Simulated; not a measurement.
**Polarisability and absorbance of two-dimensional Sn2SO (model structure)**

Aim: how much light one layer of Sn2SO (model structure) absorbs, and at which energies. The structure is a model built here, which may or may not match a known phase.

Main program and level: unnamed code; DFT, PBE, plane-wave PAW, default files, scalar-relativistic, independent-particle optical response without local fields.

Report form: the programs' logs are mostly left out.

### 1. The structure

The cell holds 4 atoms: 2 Sn, 1 S and 1 O. Cell: a = 4.022 Å, b = 3.700 Å, c = 29.230 Å, α = 90.0°, β = 90.0°, γ = 90.0°. The S of the upper face replaced by O in a single layer of SnS. Vacuum lies along c. The height across the vacuum is the one that the program set for its solve, not the one typed.

### 2. Relaxation

Spectra hang on bond lengths, so the cell is first brought to its minimum.

This step: DFT, PBE, plane-wave PAW, default files, scalar-relativistic, relaxation.

input.yaml reads:

```yaml
crystal:
  lattice:
    - [4.02227172, 0.0, 0.0]
    - [0.0, 3.70023012, 0.0]
    - [0.0, 0.0, 18.92544]
  atoms:
    - { symbol: Sn, position: [0.0, 0.0, 0.57172949] }
    - { symbol: Sn, position: [0.5, 0.5, 0.42827051] }
    - { symbol: S, position: [0.0991, 0.0, 0.44463758] }
    - { symbol: O, position: [0.5991, 0.5, 0.55536242] }
  periodic: [true, true, false]
kpoints:
  mp_grid: { grid: [7, 7, 1] }
scf:
  occupations: { method: fermi_dirac, width: 0.05 }
hamiltonian:
  xc: pbe
  pseudopotentials: { kind: paw }
output:
  forces: true
  stress: true
relax:
  f_tol: 0.02
  max_steps: 50
  cell: {}
```

The run is started by

```console
> dft run input.yaml --threads 4 --pin off --max-ram 8192MiB --backend cpu --events-out ev --progress --plain --runs-dir out
```

It took 2 min on 4 threads of Intel Xeon Platinum 8488C (Sapphire Rapids), shared host; peak memory 0.83 GiB.

With the open boundary the program solves in a cell lengthened to 29.2 Å along the normal; volumes below are of that cell.

Relaxation path:

```tsv
step	energy less that of the first step (eV)	largest force component (eV/Å)	volume (Å³)
1	0.0000	1.6999	435.04
2	-0.6029	1.0292	437.80
3	-0.8337	0.3352	442.14
4	-0.9274	0.2781	458.99
5	-0.9363	0.1990	464.16
6	-0.9483	0.0719	470.63
7	-0.9519	0.0795	475.38
8	-0.9569	0.0349	481.80
9	-0.9588	0.0264	482.79
10	-0.9595	0.0167	481.45
11	-0.9598	0.0069	480.31
12*	-0.9869	0.0072	480.31
13	-0.9918	0.0112	487.93
14	-0.9929	0.0554	499.42
15	-0.9815	0.2453	504.44
16	-0.9930	0.0289	500.32
17	-0.9930	0.0089	500.68
18*	-1.0007	0.0089	500.68
19	-1.0008	0.0025	502.74
20	-1.0003	0.0032	506.59
21*	-1.0018	0.0031	506.59
```

Relaxation steps marked * repeat the geometry before them on a plane-wave basis chosen anew for their cell, so energy and pressure can jump there. Relaxation step 15 was tried and not accepted.

The run keeps the 2 symmetry operations that it works with, so distortions that break them were not tested.

```tsv
cell as run	before	after	change
a (Å)	4.022	4.766	+18.5 %
b (Å)	3.700	3.637	-1.7 %
```

The atoms that moved most (Å, along periodic axes as changes of fractional coordinates times the final cell, across vacuum about the mean position):

```tsv
atom	dx	dy	dz	length
Sn1	-0.567	0.000	0.077	0.572
O4	0.312	0.000	-0.312	0.441
S3	0.177	0.000	0.181	0.253
Sn2	0.077	0.000	0.053	0.094
```

The relaxed structure:

```xyz
4
Lattice="4.7658 0.0000 0.0000 0.0000 3.6365 0.0000 0.0000 0.0000 29.2300" Properties=species:S:1:pos:R:3
Sn   -0.5666    0.0000   10.8974
Sn    2.4600    1.8183    8.1585
S     0.6496    0.0000    8.5960
O     3.1674    1.8183   10.1990
```

The relaxation ends with a largest force component of 0.0031 eV/Å.

### 3. Ground state and bands

First the ground state: is it a metal or has it a gap?

This step: DFT, PBE, plane-wave PAW, default files, scalar-relativistic, ground state.

The cell differs from the one that the last finished run ended in (c 29.230 → 17.740 Å).

input.yaml reads:

```yaml
crystal:
  lattice:
    - [4.7658338986, 0.0, 0.0]
    - [0.0, 3.6365441154, 0.0]
    - [0.0, 0.0, 17.74]
  atoms:
    - { symbol: Sn, position: [-0.1188911613, 0.0, 0.577194914] }
    - { symbol: Sn, position: [0.5161833152, 0.5, 0.422805086] }
    - { symbol: S, position: [0.1362956715, 0.0, 0.4474621789] }
    - { symbol: O, position: [0.6646121746, 0.5, 0.5378231561] }
kpoints:
  mp_grid: { grid: [6, 7, 1] }
  band_path:
    path:
      - [0.0, 0.0, 0.0]
      - [-0.5, 0.0, 0.0]
      - [-0.5, -0.5, 0.0]
      - [0.0, -0.5, 0.0]
      - [0.0, 0.0, 0.0]
      - [-0.5, -0.5, 0.0]
    npoints: 12
scf:
  occupations: { method: fermi_dirac, width: 0.05 }
  n_extra_bands: 8
hamiltonian:
  xc: pbe
  pseudopotentials: { kind: paw }
output:
  forces: true
  stress: true
  populations: true
  write_bands: true
  write_density: true
  write_potential: true
  elf: true
  volumetric_format: npy
```

It took 11 s on 4 threads; peak memory 0.79 GiB; 38 s of CPU time.

This step gave:

- free energy: -13518.3613 eV
- Fermi energy: -0.6333 eV
- gap by band count: 1.887 eV
- electrons: 40
- symmetry operations: 2
- gap on the k-mesh: 1.887 eV
- gap on the path: 1.801 eV
- least direct gap on the path: 1.941 eV

There is a gap, 1.80 eV on the path, so no carriers' term is needed. The cell is left with forces up to 0.01 eV/Å after its relaxation.

The electronic bands at the labelled points (eV, zero at the Fermi level; v1 is the highest filled band, c1 the lowest empty one):

```tsv
point	v4	v3	v2	v1	c1	c2	c3	c4
Γ	-3.63	-2.22	-1.75	-0.99	1.51	2.39	3.30	3.83
halfway	-3.21	-1.99	-1.72	-1.03	1.20	2.40	3.23	3.57
X	-2.46	-2.33	-1.69	-1.05	1.12	2.47	3.04	4.07
halfway	-3.14	-2.35	-1.96	-1.18	1.87	2.59	3.35	3.85
S	-3.79	-3.39	-1.73	-1.19	2.29	2.53	2.93	3.61
halfway	-3.38	-2.80	-1.48	-1.36	1.68	1.70	3.30	3.71
Y	-3.12	-2.34	-1.59	-1.12	0.82	1.61	2.91	3.62
halfway	-3.24	-2.49	-1.94	-1.03	1.80	2.61	3.19	3.58
Γ	-3.63	-2.22	-1.75	-0.99	1.51	2.39	3.30	3.83
halfway	-3.04	-2.62	-1.83	-1.08	2.11	2.47	3.12	3.35
S	-3.79	-3.39	-1.73	-1.19	2.29	2.53	2.93	3.61
```

Electrostatic potential energy in the ca plane at fractional y = 0.000, with atoms of Sn and S within 0.2 Å of it. With pseudopotentials it is smooth inside the atoms' cores, unlike the true potential.

Ten even steps from '0' (-20 eV) to '9' (4 eV), each cell a mean:
```
99999999999999999975576179925899999999999999
99999999999999999999886179925899999999999999
99999999999999999999987314326899999999999999
99999999999999999998888643368999999999999999
99999999999999999888899887789999999999999999
99999999999999999888899999999999999999999999
99999999999999999887889999999999999999999999
99999999999999999841258999999999999999999999
99999999999999999600017888899999999999999999
99999999999999999500005754578999999999999999
99999999999999999720026413137999999999999999
```
Atoms in or near the plane, at fractional coordinates: Sn at (0.58, 0.88), S at (0.45, 0.14).

ELF in the ca plane at fractional y = 0.000, with atoms of Sn and S within 0.2 Å of it. It is the smooth field of the valence electrons, not physical close to the nuclei.

Ten even steps from '0' (0.00) to '9' (0.94), each cell a mean:
```
00000000000000014789874210036999741000000000
00000000000000000245432210036999741000000000
00000000000000000001101221246998620000000000
00000000000000000000000122347875310000000000
00000000000000000111000001234431000000000000
00000000000000000112210000000000000000000000
00000000000000000246653100000000000000000000
00000000000000002578886310122100000000000000
00000000000000025873488423578763100000000000
00000000000000147982288433579997410000000000
00000000000000147997797322357999730000000000
```
Atoms in or near the plane, at fractional coordinates: Sn at (0.58, 0.88), S at (0.45, 0.14).

### 4. Spectrum

With the density converged, the vertical transitions are summed over the zone.

This step: DFT, PBE, plane-wave PAW, default files, scalar-relativistic, independent-particle optical response without local fields.

input.yaml, the sections that differ from step 3:

```yaml
kpoints:
  mp_grid: { grid: [6, 7, 1] }
scf:
  occupations: { method: fixed }
output:
  optics:
    e_range: [0, 12]
    de: 0.05
    sigma: 0.15
    nscf_kmesh: { grid: [10, 14, 1] }
    bands: { spectra_wanted_up_to: 12 }
# crystal, hamiltonian: as in step 3
```

It took 2 min on 4 threads; peak memory 1.5 GiB; 4.9 min of CPU time.

This step gave:

```
static polarisability along x                         : 3.321 Å
onset (0.5 % absorbance, or the direct gap if higher) : 2.019 eV
strongest absorbance peak                             : 4.267 eV
peak absorbance                                       : 15.22 %
least direct gap on the mesh                          : 1.941 eV
bands summed                                          : 65
spectra valid up to                                   : 16.67 eV
program's estimate of the k-sum error in Im epsilon   : 0.06 %
electrons in the f-sum                                : 17.92
```

The absorbance of the free sheet has structure finer than the step of the table below, so its rows give means over 0.5 eV, whole bins alone (the curve runs from 0 to 12 eV). Peaks (eV: height): E ∥ x 3.60: 15.0, 4.25: 15.2, 5.15: 13.3, 6.20: 9.75, 7.60: 7.29, 10.80: 6.55; E ∥ y 3.20: 9.59, 4.20: 11.8, 5.45: 19.3, 6.65: 10.3, 7.90: 8.35.

The absorbance of the free sheet by photon energy; means over each step:

```tsv
photon energy (eV)	E ∥ x (%)	E ∥ y (%)
1.0	0	0
1.5	9.4e-5	0.0126
2.0	0.799	2.05
2.5	3.74	2.96
3.0	6.14	7.25
3.5	12.5	8.26
4.0	11.8	9.09
4.5	12.5	9.34
5.0	11.3	13.6
5.5	9.22	17.4
6.0	7.57	11.6
6.5	7.34	8.98
7.0	5.78	7.14
7.5	6.76	7.10
8.0	5.09	7.57
8.5	4.13	5.73
9.0	5.82	6.09
9.5	6.13	6.47
10.0	5.80	5.36
10.5	6.01	4.10
11.0	5.85	3.65
11.5	4.48	3.65
```

The Im polarisability per area has structure finer than the step of the table below, so its rows give means over 0.25 eV, whole bins alone (the curve runs from 0 to 12 eV). Peaks (eV: height): E ∥ x 3.550: 7.75, 4.250: 6.67, 5.100: 4.72, 6.200: 2.75; E ∥ y 3.150: 5.24, 4.200: 5.04, 5.450: 7.02.

The Im polarisability per area by photon energy; means over each step:

```tsv
photon energy (eV)	E ∥ x (Å)	E ∥ y (Å)
1.25	0	0
1.50	0	9.8e-4
1.75	0.00569	0.249
2.00	0.409	1.87
2.25	1.83	2.09
2.50	2.42	1.83
2.75	3.08	2.39
3.00	3.40	4.22
3.25	4.04	4.95
3.50	7.08	3.91
3.75	6.48	3.80
4.00	4.60	3.51
4.25	6.30	4.63
4.50	4.96	3.31
4.75	3.69	3.77
5.00	4.10	5.29
5.25	4.07	5.74
5.50	2.93	6.68
5.75	1.98	4.34
6.00	2.08	3.56
6.25	2.51	2.72
6.50	1.86	2.30
6.75	1.59	2.47
7.00	1.35	1.67
7.25	1.36	1.38
7.50	1.58	1.65
7.75	1.35	1.73
8.00	1.06	1.68
8.25	0.831	1.26
8.50	0.749	1.08
8.75	0.976	1.18
9.00	1.06	1.09
9.25	1.14	1.18
9.50	1.11	1.17
9.75	0.904	1.00
10.00	1.00	0.912
10.25	0.982	0.727
10.50	0.942	0.639
10.75	1.01	0.578
11.00	0.894	0.521
11.25	0.737	0.562
11.50	0.632	0.525
11.75	0.602	0.456
```

Table of Re polarisability per area by photon energy:

```tsv
photon energy (eV)	E ∥ x (Å)	E ∥ y (Å)
0.0	3.32	3.42
0.5	3.38	3.48
1.0	3.58	3.70
1.5	4.02	4.27
2.0	5.48	5.51
2.5	5.15	4.48
3.0	4.50	5.32
3.5	4.62	2.10
4.0	1.72	2.77
4.5	-1.03	1.57
5.0	0.142	2.12
5.5	-1.74	-0.927
6.0	-0.422	-1.63
6.5	-1.29	-1.18
7.0	-0.983	-1.79
7.5	-0.741	-0.887
8.0	-0.961	-1.31
8.5	-0.525	-0.995
9.0	-0.411	-0.903
9.5	-0.580	-1.02
10.0	-0.452	-1.08
10.5	-0.578	-0.948
11.0	-0.821	-0.781
11.5	-0.755	-0.761
12.0	-0.722	-0.690
```

### 5. Static response with local fields

Perturbation theory gives the static response with local fields and the functional's kernel, and it needs no empty bands.

This step: DFT, PBE, plane-wave PAW, default files, scalar-relativistic, static field response by perturbation theory with local fields.

input.yaml, the sections that differ from step 4:

```yaml
crystal:
  lattice:
    - [4.7658338986, 0.0, 0.0]
    - [0.0, 3.6365441154, 0.0]
    - [0.0, 0.0, 17.74]
  atoms:
    - { symbol: Sn, position: [-0.1188911613, 0.0, 0.577194914] }
    - { symbol: Sn, position: [0.5161833152, 0.5, 0.422805086] }
    - { symbol: S, position: [0.1362956715, 0.0, 0.4474621789] }
    - { symbol: O, position: [0.6646121746, 0.5, 0.5378231561] }
  periodic: [true, true, false]
dielectric: {}
# kpoints, scf, hamiltonian: as in step 4
# output: removed
```

It took 3.9 min on 4 threads; peak memory 2 GiB; 5.9 min of CPU time.

Read-outs, printed or worked out from the files:

```
static polarisability along x : 2.817 Å
```

Polarisability per area with local fields (Å):

```
 2.82  0.00 -0.05
 0.00  3.13  0.00
-0.05  0.00  0.41
```

Diagonal elements. Born, by row:

```tsv
atom	Z*xx (e)	Z*yy (e)	Z*zz (e)
Sn1	1.717	3.023	0.4
Sn2	3.334	2.687	0.308
S3	-3.028	-2.38	-0.311
O4	-2.023	-3.33	-0.397
```

The principal values of the polarisability per area with local fields are 0.41, 2.82 and 3.13 Å.

### 6. Summary of results

| Quantity | Value |
| --- | --- |
| gap on the path | 1.80 eV |
| least direct gap on the path | 1.94 eV |
| static polarisability along x | 3.32 Å |
| onset (0.5 % absorbance, or the direct gap if higher) | 2.02 eV |
| strongest absorbance peak | 4.27 eV |
| peak absorbance | 15.2 % |
| static polarisability along x (static response with local fields) | 2.82 Å |

In words: At this level (PBE, independent particles) the Sn2SO sheet has a static in-plane polarisability of 3.32 Å (2.82 Å with local fields) and absorbs 2.7 % of green light at normal incidence (E ∥ x). The gap is indirect (1.80 eV), so absorption without phonons can begin only at the direct gap of 1.94 eV. In the base run the highest peak of the absorbance is 15.2 % of normally incident light, at 4.27 eV (E ∥ x, up to 12 eV). With local fields and the functional's kernel the static response is 2.82 against 3.32 for independent particles (-15 %). In the base spectrum excitons and phonon-assisted transitions are missing, and so are local fields; PBE gaps are as a rule too small, which pulls the onset down and the polarisability up. In the base run ε includes the program's bounded estimate of what the bands above those summed add. Spin-orbit coupling is left out although heavy atoms are present. In the base run the cell is 17.7 Å high, and the in-plane polarisability is (ε − 1) times that height over 4π; a run in another cell uses its own height.

[Logs are printed without paths, hosts, clocks, repeated set-up lines and the standing remarks that a program may print on its own settings, such as how far it seeks lower states.]

[Hosts, paths, dates, database ids (printed as entryN), source tags and the programs' standing remarks are cut or masked in the printed files.]
